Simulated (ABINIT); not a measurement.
# CsBH4 (F-43m): a self-consistent loop beyond G0W0, cycle by cycle

Wanted: G0W0 and self-consistent gaps of CsBH4 (F-43m), with the cost of the cycles.

Method: LDA and many-body steps on it, plane waves, in ABINIT 10.8.3.

## (1) The structure

The structure is cubic, space group F-43m (No. 216). Conventional cell: a = 7.332 Å, b = 7.332 Å, c = 7.332 Å, α = 90.00°, β = 90.00°, γ = 90.00°. Nearest to Cs lie 12 H at 3.12 Å and 6 B at 3.67 Å. Nearest to B lie 4 H at 1.23 Å and 6 Cs at 3.67 Å. H has 1 B at 1.23 Å and 3 H at 2.00 Å and 3 Cs at 3.12 Å nearest. Farther neighbours are not listed.

The cell and positions are those that the Materials Project relaxed with its own functionals (PBE, PBE+U or r2SCAN), kept fixed. Spin-orbit coupling is left out unless a step names it.

## (2) Empty states on the mesh, 2×2×2 mesh, 52 bands

This step: ABINIT 10.8.3; DFT, LDA, plane waves, norm-conserving pseudopotentials.

The sums over transitions need many empty states on a uniform mesh; this step solves for them.

Input file run.abi:

```
acell 3*1.0 Angstrom
rprim 
  0.000000000000 3.665985860000 3.665985860000
  3.665985860000 0.000000000000 3.665985860000
  3.665985860000 3.665985860000 0.000000000000
ntypat 3
znucl 55 5 1
natom 6
typat 1 2 3 3 3 3
xred 
  0.000000000000 0.000000000000 0.000000000000
  0.500000000000 0.500000000000 0.500000000000
  0.596621622500 0.596621622500 0.596621622500
  0.210135132500 0.596621622500 0.596621622500
  0.596621622500 0.596621622500 0.210135132500
  0.596621622500 0.210135132500 0.596621622500
pp_dirpath "pseudos"
pseudos "Cs.upf, B.upf, H.upf"
ecut 34
ngkpt 2 2 2
nshiftk 1
shiftk 0 0 0
kptopt 1
chksymbreak 0
iscf -2
irdden 1
istwfk *1
nband 52
nbdbuf 4
tolwfr 1e-09
nstep 60
prtvol 0
indata_prefix "in"
outdata_prefix "out"
tmpdata_prefix "tmp"
```

Launch:

```sh
OMP_NUM_THREADS=1 mpirun -n 4 abinit run.abi > log
```

Numbers of over 12 decimals in the logs are rounded to 6 here.

The program printed:

```text
.Version 10.8.3 of ABINIT. v10.8.2 released Aug 2026.

 Symmetries : space group F-4 3 m (#216); Bravais cF (face-center cubic)
[... echo of the input left out ...]
== DATASET  1 ==================================================================
-   mpi_nproc: 4, omp_nthreads: 1 (-1 if OMP is not activated)
-    --> not optimal distribution: autoparal keyword recommended in input file <--

--- !DatasetInfo
iteration_state: {dtset: 1, }
dimensions: {natom: 6, nkpt: 3, mband: 52, nsppol: 1, nspinor: 1, nspden: 1, mpw: 6346, }
cutoff_energies: {ecut:  34.0, pawecutdg:  -1.0, }
[...]
0.63899    0.64235    0.73846    0.75624    0.75624    0.76283    0.76283    0.76283
   0.78476    0.78476    0.78476    0.94599    1.00497    1.00497    1.00497    1.01192
   1.01192    1.01192    1.03773    1.03775
 prteigrs : prtvol=0 or 1, do not print more k-points.

== END DATASET(S) ==============================================================
================================================================================

 -outvars: echo values of variables after computation  --------
            nband          52
             nkpt           3
          spgroup         216
 [... the other variables as echoed above ...]

 Calculation completed.
```

It took 15 s on 4 MPI ranks of Arm Neoverse V1, shared host; peak memory 0.31 GiB; 59 s of CPU time.

Numbers from this step:

| Quantity | Value |
| --- | --- |
| gap | 5.297 eV |
| k of the valence top | 0.5, 0.5, 0 |
| k of the conduction bottom | 0.5, 0.5, 0 |
| least direct gap | 5.297 eV |
| k points computed | 3 |
| lowest point of the top converged band, above the valence top | 27.76 eV |

On this mesh the gap is 5.297 eV.

The density comes from a self-consistent run that is not shown.

## (3) Screening, 2×2×2 mesh, 48 bands, screening to 87.1 eV

The RPA dielectric matrix is built and inverted for each q.

This step: RPA screening on LDA, plane waves, norm-conserving pseudopotentials.

Changes to run.abi since step 2:

```diff
@@ -24,10 +24,11 @@
 chksymbreak 0
-iscf -2
-irdden 1
 istwfk *1
-nband 52
-nbdbuf 4
-tolwfr 1e-09
-nstep 60
-prtvol 0
+occopt 1
+irdwfk 1
+optdriver 3
+nband 48
+ecuteps 3.2
+inclvkb 2
+awtr 1
+symchi 1
 indata_prefix "in"
```

The program printed:

```text
.Version 10.8.3 of ABINIT. v10.8.2 released Aug 2026.

 Symmetries : space group F-4 3 m (#216); Bravais cF (face-center cubic)
[... echo of the input left out ...]
== DATASET  1 ==================================================================
-   mpi_nproc: 4, omp_nthreads: 1 (-1 if OMP is not activated)

--- !DatasetInfo
iteration_state: {dtset: 1, }
dimensions: {natom: 6, nkpt: 3, mband: 48, nsppol: 1, nspinor: 1, nspden: 1, mpw: 6346, }
cutoff_energies: {ecut:  34.0, pawecutdg:  -1.0, }
electrons: {nelect:   1.60000000E+01, charge:   0.00000000E+00, occopt:   1.00000000E+00, tsmear:   1.00000000E-02, }

 SCREENING: Calculation of the susceptibility and dielectric matrices

 Based on a program developped by R.W. Godby, V. Olevano, G. Onida, and L. Reining.
 Incorporated in ABINIT by V. Olevano, G.-M. Rignanese, and M. Torrent.
.Using double precision arithmetic ; gwpc =  8

[... cell and pseudopotentials left out ...]
--------------------------------------------------------------------------------

 ==== K-mesh for the wavefunctions ====
 Number of points in the irreducible wedge :     3
[... list of points left out ...]
 Together with 24 symmetry operations and time-reversal symmetry
 yields     8 points in the full Brillouin Zone.

 ==== Q-mesh for the screening function ====
 Number of points in the irreducible wedge :     3
[... list of points left out ...]
 Together with 24 symmetry operations and time-reversal symmetry
 yields     8 points in the full Brillouin Zone.

 setmesh: FFT mesh size selected  =    36x   36x   36
          total number of points  =        46656

 vcoul_init : cutoff-mode = AUXILIARY_FUNCTION
 q-points for optical limit:   1
     1)      0.000010    0.000020    0.000030

- screening: taking advantage of time-reversal symmetry
- Maximum band index for partially occupied states nbvw = 8
- Remaining bands to be divided among processors   nbcw = 40
- Number of bands treated by each node ~10

 Number of electrons calculated from density =   16.0000; Expected =   16.0000
 average of density, n =  0.024061
 r_s =    2.1488
 omega_plasma =   14.9629 [eV]

 calculating chi0 at frequencies [eV] :
  1    0.000000E+00    0.000000E+00
  2    0.000000E+00    1.496291E+01

--------------------------------------------------------------------------------
  q-point number  1        q = ( 0.000000, 0.000000, 0.000000) [r.l.u.]
--------------------------------------------------------------------------------
[... chi0 elements left out ...]
 For q-point:  0.000010 0.000020 0.000030
  dielectric constant =   2.3553
  dielectric constant without local fields =   2.7402

  Average fulfillment of the sum rule on Im[epsilon] for q-point    1 :     57.63  [%]
[... wings left out ...]
  q-point number  2        q = ( 0.500000, 0.000000, 0.000000) [r.l.u.]
--------------------------------------------------------------------------------
[... chi0 elements left out ...]
  Average fulfillment of the sum rule on Im[epsilon] for q-point    2 :     71.59  [%]

 [... 1 further q-points ...]
```

Run time: 4.5 s. Hardware: 4 MPI ranks; peak memory 0.68 GiB.

Numbers from this step:

```
ε∞ with local fields, on this mesh, along the program's q direction : 2.355
the same without local fields                                       : 2.740
plasma frequency                                                    : 14.96 eV
plane waves in the screening matrix                                 : 169
```

Local fields lower ε∞ by 14 %. On a Γ-centred mesh this coarse the value itself is usually too large, while a short band sum pulls it down.

## (4) G0W0

The self-energy is evaluated for the states that the input lists, and the levels follow from it, in one-shot runs by the linearised quasiparticle equation.

This step: G0W0 on LDA, plane waves, norm-conserving pseudopotentials.

Changes to run.abi since step 3:

```diff
@@ -27,8 +27,17 @@
 irdwfk 1
-optdriver 3
+optdriver 4
 nband 48
+gwcalctyp 0
+ecutsigx 34
+symsigma 1
+nkptgw 2
+kptgw 
+  0.5000000000 0.5000000000 0.0000000000
+  0.0000000000 0.0000000000 0.0000000000
+bdgw 
+  7 10
+  6 12
 ecuteps 3.2
-inclvkb 2
-awtr 1
-symchi 1
+irdscr 1
+ppmodel 1
 indata_prefix "in"
```

The program printed:

```text
.Version 10.8.3 of ABINIT. v10.8.2 released Aug 2026.

 Symmetries : space group F-4 3 m (#216); Bravais cF (face-center cubic)
[... echo of the input left out ...]
== DATASET  1 ==================================================================
-   mpi_nproc: 4, omp_nthreads: 1 (-1 if OMP is not activated)

--- !DatasetInfo
iteration_state: {dtset: 1, }
dimensions: {natom: 6, nkpt: 3, mband: 48, nsppol: 1, nspinor: 1, nspden: 1, mpw: 6346, }
cutoff_energies: {ecut:  34.0, pawecutdg:  -1.0, }
electrons: {nelect:   1.60000000E+01, charge:   0.00000000E+00, occopt:   1.00000000E+00, tsmear:   1.00000000E-02, }

 SIGMA: Calculation of the GW corrections

 Based on a program developped by R.W. Godby, V. Olevano, G. Onida, and L. Reining.
 Incorporated in ABINIT by V. Olevano, G.-M. Rignanese, and M. Torrent.
.Using double precision arithmetic ; gwpc =  8

[... cell and pseudopotentials left out ...]
--------------------------------------------------------------------------------

 ==== K-mesh for the wavefunctions ====
 Number of points in the irreducible wedge :     3
[... list of points left out ...]
 Together with 24 symmetry operations and time-reversal symmetry
 yields     8 points in the full Brillouin Zone.

 ==== Q-mesh for screening function ====
 Number of points in the irreducible wedge :     3
[... list of points left out ...]
 Together with 24 symmetry operations and time-reversal symmetry
 yields     8 points in the full Brillouin Zone.

 vcoul_init : cutoff-mode = AUXILIARY_FUNCTION
 q-points for optical limit:   1
     1)      0.000010    0.000020    0.000030
 setmesh: FFT mesh size selected  =    54x   54x   54
          total number of points  =       157464

 Number of electrons calculated from density =   16.0000; Expected =   16.0000
 average of density, n =  0.024061
 r_s =    2.1488
 omega_plasma =   14.9629 [eV]

 === KS Band Gaps ===
  >>>> For spin  1
   Minimum direct gap =   5.2971 [eV], located at k-point      :   0.5000  0.5000  0.0000
   Fundamental gap    =   5.2971 [eV], Top of valence bands at :   0.5000  0.5000  0.0000
                                       Bottom of conduction at :   0.5000  0.5000  0.0000
 SIGMA fundamental parameters:
 PLASMON POLE MODEL  1
 number of plane-waves for SigmaX                 6231
 number of plane-waves for SigmaC and W            169
 number of plane-waves for wavefunctions          6231
 number of bands                                    48
 number of independent spin polarizations            1
 number of spinorial components                      1
 number of k-points in IBZ                           3
 number of q-points in IBZ                           3
 number of symmetry operations                      24
 number of k-points in BZ                            8
 number of q-points in BZ                            8
 number of frequencies for dSigma/dE                 9
 frequency step for dSigma/dE [eV]                0.25
 number of omega for Sigma on real axis              0
 max omega for Sigma on real axis  [eV]           0.00
 zcut for avoiding poles [eV]                     0.10

 EPSILON^-1 parameters (SCR file):
 dimension of the eps^-1 matrix on file            169
 dimension of the eps^-1 matrix used               169
 number of plane-waves for wavefunctions          6231
 number of bands                                    48
 number of q-points in IBZ                           3
 number of frequencies                               2
 number of real frequencies                          1
 number of imag frequencies                          1

 matrix elements of self-energy operator (all in [eV])

 Perturbative Calculation

--- !SelfEnergy_ee
iteration_state: {dtset: 1, }
kpoint     : [   0.500,    0.500,    0.000, ]
spin       : 1
KS_gap     :    5.297
QP_gap     :    7.943
Delta_QP_KS:    2.646
data: !SigmaeeData |
     Band     E0 <VxcDFT>   SigX SigC(E0)      Z dSigC/dE  Sig(E)    E-E0       E
        7  -1.916 -12.132 -15.856   2.389   0.814  -0.228 -13.219  -1.087  -3.003
        8  -1.916 -12.132 -15.856   2.389   0.814  -0.228 -13.219  -1.087  -3.003
        9   3.381  -6.841  -2.774  -2.279   0.872  -0.147  -5.282   1.559   4.940
       10   5.981  -7.806  -3.071  -2.551   0.864  -0.157  -5.919   1.887   7.867

--- !SelfEnergy_ee
iteration_state: {dtset: 1, }
kpoint     : [   0.000,    0.000,    0.000, ]
spin       : 1
KS_gap     :    5.702
QP_gap     :    8.424
Delta_QP_KS:    2.722
data: !SigmaeeData |
     Band     E0 <VxcDFT>   SigX SigC(E0)      Z dSigC/dE  Sig(E)    E-E0       E
        6  -1.942 -12.060 -15.855   2.433   0.812  -0.231 -13.166  -1.106  -3.049
        7  -1.942 -12.060 -15.855   2.433   0.812  -0.231 -13.166  -1.106  -3.049
        8  -1.942 -12.060 -15.855   2.433   0.812  -0.231 -13.166  -1.106  -3.049
        9   3.759  -7.386  -3.113  -2.404   0.864  -0.157  -5.771   1.616   5.375
       10   4.778  -7.622  -3.174  -2.364   0.867  -0.153  -5.814   1.808   6.586
       11   4.778  -7.622  -3.174  -2.364   0.867  -0.153  -5.814   1.808   6.586
       12   4.778  -7.622  -3.174  -2.364   0.867  -0.153  -5.814   1.808   6.586

== END DATASET(S) ==============================================================
================================================================================

 -outvars: echo values of variables after computation  --------
           etotal      0.0000000000E+00
            nband          48
             nkpt           3
          spgroup         216
 [... the other variables as echoed above ...]

 Calculation completed.
```

Run time: 4.2 s. Hardware: 4 MPI ranks; peak memory 0.61 GiB; 17 s of CPU time.

Numbers from this step:

```
G0W0 gap on the points computed              : 7.943 eV
starting gap on the mesh                     : 5.297 eV
k of the valence top                         : 0.5, 0.5, 0
k of the conduction bottom                   : 0.5, 0.5, 0
Z at the valence top                         : 0.814
Z at the conduction bottom                   : 0.872
least direct G0W0 gap on the computed points : 7.943 eV
```

The gap on the mesh goes from 5.30 eV to 7.94 eV, a correction of +2.65 eV.

## (5) QSGW, cycle 1

This step: QSGW on LDA, plane waves, norm-conserving pseudopotentials.

Changes to run.abi since step 4:

```diff
@@ -29,12 +29,14 @@
 nband 48
-gwcalctyp 0
+gwcalctyp 28
 ecutsigx 34
-symsigma 1
-nkptgw 2
+symsigma 0
+nkptgw 3
 kptgw 
+  0.0000000000 0.0000000000 0.0000000000
+  0.5000000000 0.0000000000 0.0000000000
   0.5000000000 0.5000000000 0.0000000000
-  0.0000000000 0.0000000000 0.0000000000
 bdgw 
-  7 10
-  6 12
+  1 15
+  1 15
+  1 15
 ecuteps 3.2
@@ -42,2 +44,3 @@
 ppmodel 1
+rhoqpmix 0.3
 indata_prefix "in"
```

The program printed:

```text
.Version 10.8.3 of ABINIT. v10.8.2 released Aug 2026.

 Symmetries : space group F-4 3 m (#216); Bravais cF (face-center cubic)
[... echo of the input left out ...]
== DATASET  1 ==================================================================
-   mpi_nproc: 4, omp_nthreads: 1 (-1 if OMP is not activated)

--- !DatasetInfo
iteration_state: {dtset: 1, }
dimensions: {natom: 6, nkpt: 3, mband: 48, nsppol: 1, nspinor: 1, nspden: 1, mpw: 6346, }
cutoff_energies: {ecut:  34.0, pawecutdg:  -1.0, }
electrons: {nelect:   1.60000000E+01, charge:   0.00000000E+00, occopt:   1.00000000E+00, tsmear:   1.00000000E-02, }

 SIGMA: Calculation of the GW corrections

 Based on a program developped by R.W. Godby, V. Olevano, G. Onida, and L. Reining.
 Incorporated in ABINIT by V. Olevano, G.-M. Rignanese, and M. Torrent.
.Using double precision arithmetic ; gwpc =  8

[... cell and pseudopotentials left out ...]
--------------------------------------------------------------------------------

 ==== K-mesh for the wavefunctions ====
 Number of points in the irreducible wedge :     3
[... list of points left out ...]
 Together with 24 symmetry operations and time-reversal symmetry
 yields     8 points in the full Brillouin Zone.

 ==== Q-mesh for screening function ====
 Number of points in the irreducible wedge :     3
[... list of points left out ...]
 Together with 24 symmetry operations and time-reversal symmetry
 yields     8 points in the full Brillouin Zone.

 vcoul_init : cutoff-mode = AUXILIARY_FUNCTION
 q-points for optical limit:   1
     1)      0.000010    0.000020    0.000030
 setmesh: FFT mesh size selected  =    54x   54x   54
          total number of points  =       157464

 Number of electrons calculated from density =   16.0000; Expected =   16.0000
[...]
--- !SelfEnergy_ee
iteration_state: {dtset: 1, }
kpoint     : [   0.500,    0.000,    0.000, ]
spin       : 1
KS_gap     :    7.209
QP_gap     :   10.233
Delta_QP_KS:    3.023
data: !SigmaeeData |
     Band     E_DFT   <VxcDFT>   E(N-1)  <Hhartree>   SigX  SigC[E(N-1)]    Z     dSigC/dE  Sig[E(N)]  DeltaE  E(N)_pert E(N)_diago
[...]
--- !SelfEnergy_ee
iteration_state: {dtset: 1, }
kpoint     : [   0.500,    0.500,    0.000, ]
spin       : 1
KS_gap     :    5.297
QP_gap     :    8.420
Delta_QP_KS:    3.123
data: !SigmaeeData |
     Band     E_DFT   <VxcDFT>   E(N-1)  <Hhartree>   SigX  SigC[E(N-1)]    Z     dSigC/dE  Sig[E(N)]  DeltaE  E(N)_pert E(N)_diago
[...]
14     8.014    -9.039     8.014    17.053    -3.881    -2.604     1.000     0.000    -6.486     2.554    10.567    10.568
       15     8.014    -9.039     8.014    17.053    -3.881    -2.604     1.000     0.000    -6.485     2.554    10.568    10.569

 New Fermi energy :        3.494304E-02 Ha ,    9.508486E-01 eV
 New Exchange energy :    -5.036593E+00 Ha ,   -1.370527E+02 eV

 === QP Band Gaps ===
  >>>> For spin  1
   Minimum direct gap =   8.3916 [eV], located at k-point      :   0.5000  0.5000  0.0000
   Fundamental gap    =   8.3916 [eV], Top of valence bands at :   0.5000  0.5000  0.0000
                                       Bottom of conduction at :   0.5000  0.5000  0.0000

 writing QP data on file : out_QPS

 Convergence of QP corrections
 >>>>> For spin  1 <<<<<
.  kptgw no:  1; Maximum DeltaE = (   2.339  -0.000) for band index: 13
.  kptgw no:  2; Maximum DeltaE = (   2.462  -0.000) for band index: 15
.  kptgw no:  3; Maximum DeltaE = (   2.608  -0.001) for band index: 13

== END DATASET(S) ==============================================================
================================================================================

 -outvars: echo values of variables after computation  --------
           etotal      0.0000000000E+00
            nband          48
             nkpt           3
          spgroup         216
 [... the other variables as echoed above ...]

 Calculation completed.
```

Wall time 9.4 s (4 MPI ranks); peak memory 0.88 GiB; 38 s of CPU time.

Numbers from this step:

| Item | Value |
| --- | --- |
| quasiparticle gap on the points computed | 8.392 eV |
| gap of the density functional on the mesh | 5.297 eV |
| k of the valence top | 0.5, 0.5, 0 |
| k of the conduction bottom | 0.5, 0.5, 0 |
| Z at the valence top | 1 |
| Z at the conduction bottom | 1 |
| least direct quasiparticle gap on the computed points | 8.392 eV |

Against G0W0 in ABINIT (2×2×2 mesh, 48 bands, screening to 87.1 eV, Godby-Needs plasmon pole), the gap moves by +0.449 eV.

(Part 1 of 3 ends here.)

[Paths, hosts, dates, memory and timing lines, banners, echoed tables and standing remarks are left out of the program output.]

[Logs are printed without paths, hosts, clocks, repeated set-up lines and the standing remarks that a program may print on its own settings, such as how far it seeks lower states.]

[Runs of the session that timed out or met a known fault of the program may be left out.]

[Hosts, paths, dates, database ids (printed as entryN), source tags and the programs' standing remarks are cut or masked in the printed files.]

[G0W0 gaps are taken among the corrected bands and points alone; a level outside them can change the order at an edge.]

[Where the unnamed code stands beside ABINIT at settings called matched, ABINIT's density can come from a denser mesh and the files from another edition; pairs whose starting gaps differed by over 0.03 eV were left out, so agreement reads better than it is.]
